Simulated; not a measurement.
# Pb_Li (0) in a 54-atom cell of LiF (Fm-3m), part 2 of 2

Aim: the structure, spin and electronic states of Pb_Li in LiF (Fm-3m) with charge 0. The model is a cell of 54 host atoms with 1 Li taken out and 1 Pb put in.

Plane-wave PAW DFT, PBEsol; relaxation and single points of a defect supercell.

So far: The structure; Relaxing the atoms, PBEsol.

## 3. Single point

Level of this step: plane-wave PAW DFT, PBEsol; single point of a neutral defect supercell on the structure relaxed with PBEsol; PAW set soft_1.

The relaxed structure is kept and the sampling changed to a 2×2×2 shifted mesh. This run also reports how far each state near the gap is spread, and the spin density at the nuclei.

The sampling is now a 2×2×2 shifted mesh.

q0_M1.point/input.yaml

```yaml
crystal:
  checkpoint: "../q0_M1.relax.run"
  host: checkpoint
basis:
  ecutwfc: 420
  xc_grid: 2
hamiltonian:
  xc: pbesol
  pseudopotentials: { kind: paw, paw: { folder: soft_1 }, xc_functional: pbe }
kpoints:
  mp_grid: { grid: [2, 2, 2], shift: [0.5, 0.5, 0.5] }
magnetization:
  spin_polarized: true
  initial_magnetization: 1
  spin_locking: { lock_magnetization: hard }
scf:
  occupations: { method: fermi_dirac, width: 0.01 }
  max_iter: 60
output:
  forces: true
  eigenvalues: true
  charged_corrections:
    epsilon: 2.09
    static_epsilon: 9.46
    defect_position: [0.666667, 0.666667, 0.333333]
  eigenstates: { localisation: true }
  populations: true
  efg: {}
checkpoint:
  read: "../q0_M1.relax.run"
  write: "../q0_M1.point.run"
  compress: false
  write_wavefunctions: false
  write_every: 100000
```

Command:

```sh
$ dft run input.yaml --threads 4 --pin off --max-ram 7536MiB --backend cpu --events-out ev --progress --plain --runs-dir out
```

Numbers of over 12 decimals in the logs are rounded to 6 here.

The program printed:

```text
[...]
crystal.checkpoint: the structure is that of <dir>, a `relax` run, at its step 11: its result, under pbesol at a charge of 0 e; 54 atoms read, 0 with a starting moment; crystal.structure_sha256 for this input is
Pb: output.efg is read without spin–orbit coupling, which moves field gradients at and beside such atoms by some per cent and up to a factor of two; PAW files take it under magnetization.noncollinear and magnetization.spin_orbit
[...]
Crystal: 54 atoms, lattice volume = 434.138 Å³
Basis set: ecut = 420 eV, 8441 PW (Γ), exchange–correlation on 120×120×120 points (8 copies of the dense FFT grid, shifted against one another)
Bands: 195, of which v1, the nominal top of the filled ones, is band 141 counted from 1 (140 counted from 0)
Symmetry: 1 space group operations
[...]
k-points: 4 of 8 (time reversal used)
[...]
Stability of the state it starts from, as read at its close in the collinear treatment: not read negative (Ritz values of 1 − χ₀K, real part plus size of imaginary part, from 1.1 to 1.3, by its mixing steps under no symmetry); [...]
Starting moments: Σ|m| = 1 μB on 54 of 54 sites; this step starts from the density that it was given
[...]
iter 1 solved again at ethr=8.16e-7 eV; its pass at ethr=3.10e-3 eV (dr2=2.29e-3 eV) is discarded
[...]
SCF iter   7: F=-38722.457807 eV  HF=-38722.457807 eV  |F-HF|=4.80e-10  |Δ(HF+E_count)|=   3.01e-8  Δρ=4.46e-7 (↑4.46e-7 ↓4.32e-7)  dr2=2.30e-9  dr2_m=1.29e-10  M=1.000 μB ∫|m|=1.033 μB  ethr=3.56e-11  ⟨swp⟩=15.1  Hψ=8444  notcnv=0
SCF 1 converged in 7 iterations: F = -38722.457807 eV  dr2 = 2.30e-9
[...]
SCF converged after 7 iterations
[...]
Magnetization: 1.0000 μB (141.0000 up, 140.0000 down)
Absolute magnetization: 1.0355 μB (∫|ρ↑−ρ↓|, with the PAW one-centre terms)
[...]
Per-site moments (μB) at R_I (Å): [(0.000262643, 0.727569), (0.000933841, 0.792737), (0.000239184, 0.815382), [... 51 left out ...]
Free energy (F): -38722.457807 eV
[...]
Internal energy: -38722.457807 eV  (E = F + TS)
E sigma→0 (E₀):  -38722.457807 eV
Fermi energy:    9.014137 (↑ 9.225555, ↓ 6.762115) eV
[...]
--- Forces (eV/Å), atoms counted from 1 ---
  atom   1  Li    -0.00127011    -0.00367059    -0.00589873
  atom   2  F      0.00229242    -0.00122608     0.00328600
  [... 25 atoms left out ...]
  atom  28  F      0.01007777     0.00097961    -0.02402488
  [... 3 atoms left out ...]
  atom  32  F      0.01046805    -0.02571765     0.00253752
  atom  33  Li    -0.00299637     0.01182746     0.01030100
  atom  34  F      0.03374471    -0.00880065    -0.00795893
  [... 9 atoms left out ...]
  atom  44  F     -0.03228951     0.00736260     0.00741490
  atom  45  Li     0.00812582    -0.00232727     0.01146674
  atom  46  F     -0.00628966     0.02784213     0.00103097
  [... 2 atoms left out ...]
  atom  49  Li     0.00841032     0.01216095    -0.00176181
  atom  50  F     -0.00420383     0.00324109     0.02558332
  atom  51  Pb    -0.00313043    -0.00078428    -0.00540558
  [... 3 atoms left out ...]
  max |Σ_I F_I| component: 2.12e-6 eV/Å
--- PAW observables at the nuclei: V_zz in 10²¹ V/m², potentials from the cell's mean, atoms counted from 1 ---
  [... 54 lines on atoms farther from the defect left out ...]
  atom  28  F  V_zz =    -2.299955   η = 0.2785   by run symmetry: allowed
            electrostatic potential = -736.109223 V   contact ρ = 3116.376984 e/Å³   contact ρ_s (e/Å³): all electrons +0.656648, valence +0.731634
  [... 6 lines on atoms farther from the defect left out ...]
  atom  32  F  V_zz =    -2.299734   η = 0.2795   by run symmetry: allowed
[...]
atom  33  Li V_zz =    +0.053294   η = 0.7434   by run symmetry: allowed
[...]
atom  34  F  V_zz =    -2.295871   η = 0.3128   by run symmetry: allowed
[...]
atom  44  F  V_zz =    -2.268840   η = 0.2845   by run symmetry: allowed
[...]
atom  45  Li V_zz =    +0.054359   η = 0.6689   by run symmetry: allowed
[...]
atom  46  F  V_zz =    -2.327027   η = 0.3176   by run symmetry: allowed
[...]
atom  49  Li V_zz =    +0.054684   η = 0.6580   by run symmetry: allowed
[...]
atom  50  F  V_zz =    -2.341013   η = 0.3176   by run symmetry: allowed
[...]
atom  51  Pb V_zz =  -130.578932   η = 0.0006   by run symmetry: allowed
[...]
--- Band table (eV; the first three rows and the last of 8) ---
[...]
[... further k-points left out ...]
--- Löwdin populations: 54 sites ---
  site symbol       q [e]    m [muB]
     0     Li      2.2202     0.0006
     1      F      7.7207     0.0007
  [... 25 atoms left out ...]
    27      F      7.6567     0.0231
  [... 3 atoms left out ...]
    31      F      7.6565     0.0231
    32     Li      2.2286     0.0135
    33      F      7.6535     0.0220
  [... 9 atoms left out ...]
    43      F      7.6558     0.0226
    44     Li      2.2285     0.0132
    45      F      7.6538     0.0225
  [... 2 atoms left out ...]
    48     Li      2.2284     0.0132
    49      F      7.6540     0.0227
    50     Pb     13.5438     0.7000
  [... 3 atoms left out ...]
  spilling = 0.005855 (of n_electrons = 281.000000)
```

Elapsed: 61 s, on 4 threads of Arm Neoverse V1, shared host; peak memory 2 GiB.

Under PBEsol at a 2×2×2 shifted mesh the largest force component on this structure is 0.03 eV/Å.

From eigenstates.tsv, first k-point; energies on the run's zero. The participation number counts the atoms that a state is spread over, of 54; bands count from 0.

```
spin  band  energy (eV)  occupation  participation  largest share on  share
down   134        1.891        1.00           15.1                F4   0.10
down   135        1.927        1.00           16.0                F2   0.12
down   136        1.931        1.00           15.3               F24   0.15
down   137        1.976        1.00           10.8               F34   0.17
down   138        1.987        1.00            9.8               F42   0.19
down   139        3.936        1.00            6.3              Pb51   0.31
down   140        9.409        0.00            8.1              Pb51   0.31
down   141       10.110        0.00            7.7              Pb51   0.31
down   142       10.123        0.00            7.7              Pb51   0.31
down   143       11.506        0.00           45.7                F6   0.04
down   144       12.450        0.00           43.5               F52   0.04
  up   135        1.900        1.00           14.5                F2   0.14
  up   136        1.904        1.00           14.1               F24   0.17
  up   137        1.935        1.00           10.5               F34   0.16
  up   138        1.945        1.00            9.3               F42   0.22
  up   139        3.738        1.00            6.6              Pb51   0.29
  up   140        8.513        1.00            7.8              Pb51   0.32
  up   141        9.900        0.00            7.7              Pb51   0.31
  up   142        9.918        0.00            7.7              Pb51   0.31
  up   143       11.480        0.00           46.0                F6   0.04
  up   144       12.374        0.00           39.0               F52   0.05
  up   145       12.489        0.00           47.8               F26   0.03
```

Under PBEsol at the first k-point of a 2×2×2 shifted mesh, the highest filled state is spin up, spread over 8 of 54 atoms, and the lowest empty one, 0.90 eV above it, is spin down, spread over 8 of 54 atoms.

Löwdin populations of the atoms near the centre, and their excess over far atoms of the same element, which can also hold differences between inequivalent host sites (the log counts sites from 0):

```
atom  distance from the centre (Å)  electrons  excess
Pb51                          0.03     13.544       -
 F44                          2.33      7.656  -0.065
 F32                          2.34      7.656  -0.064
 F50                          2.35      7.654  -0.066
 F28                          2.35      7.657  -0.064
 F46                          2.35      7.654  -0.066
 F34                          2.36      7.654  -0.067
Li49                          2.90      2.228   0.009
```

The largest moments in the atoms' spheres: Pb51 0.10, F28 0.03, F32 0.03, F50 0.02, F44 0.02, F46 0.02 μB.

Isotropic hyperfine couplings from the contact spin densities (Fermi contact term with core polarisation, no dipolar part), the largest:

```
atom  isotope  distance from the centre (Å)  contact spin density (e/Å³)  A (MHz)
Pb51    207Pb                          0.03                        -11.0  -1548.8
 F28      19F                          2.35                        0.657    409.4
 F32      19F                          2.34                        0.652    406.8
 F44      19F                          2.33                        0.633    394.9
 F50      19F                          2.35                        0.616    384.3
 F46      19F                          2.35                        0.611    380.9
 F34      19F                          2.36                        0.593    369.8
 F52      19F                          3.48                        0.401    250.3
 F26      19F                          3.47                        0.348    216.9
Li15      7Li                          2.92                       0.0689     17.7
```

From the caveats of place-levels on the PBEsol run of this state at a 2×2×2 shifted mesh, each cut to its opening words:

- charge 0 (1 μB): its alignment with the host at atomic sites is doubtful: the cell is too small to show whether the defect's potential has decayed: take a larger one

## 4. Results

```
charge                                                                 : 0
total moment                                                           : 1.00 μB, locked in the input
energy gained in the first finished relaxation of this state as set up : 7.81 eV, from the randomly displaced start
largest displacement from the ideal sites                              : 0.41 Å
neighbours of Pb51                                                     : F 2.34, F 2.34, F 2.34, F 2.35, F 2.36, F 2.36 Å
move of Pb51 off its site                                              : 0.02 Å
highest filled state at the first k-point                              : spin up, spread over 8 of 54 atoms
lowest empty state at the first k-point                                : 0.90 eV above it, spin down, spread over 8 of 54 atoms
largest contact hyperfine coupling                                     : -1549 MHz (207Pb, Pb51)
```

What this shows: At charge 0 the cell relaxes by 7.81 eV from its start (a figure that depends in part on that start) in its first finished relaxation; after the last one (PBEsol) atoms stand up to 0.41 Å from the ideal sites; at the first k-point the highest filled state is spread over 8 of 54 atoms and the lowest empty one lies 0.90 eV above it. place-levels (PBEsol) holds charge 0 at 1 μB, and puts (+1/0) at 6.94 eV and (0/−1) at 7.56 eV above the valence top, with a gap of 9.06 eV. The energy fell by 7.807 eV from the randomly displaced start; against the sites as typed, F50 ends farthest off, by 0.41 Å, once the mean shift is taken out. What this leaves open: the images are only 8.5 Å apart; PBEsol makes the gap too small and tends to spread out bound carriers; spin–orbit coupling, which can matter with heavy atoms, is left out.

[Logs are printed without paths, hosts, clocks, repeated set-up lines and the standing remarks that a program may print on its own settings, such as how far it seeks lower states.]

[Hosts, paths, dates, database ids (printed as entryN), source tags and the programs' standing remarks are cut or masked in the printed files.]

[A defect's name tells the site on which it was built; relaxed atoms can leave that site.]

[For some hosts the program warned that the k-mesh of the response run may be too coarse for force constants and the static dielectric constant; such warnings are not shown here.]
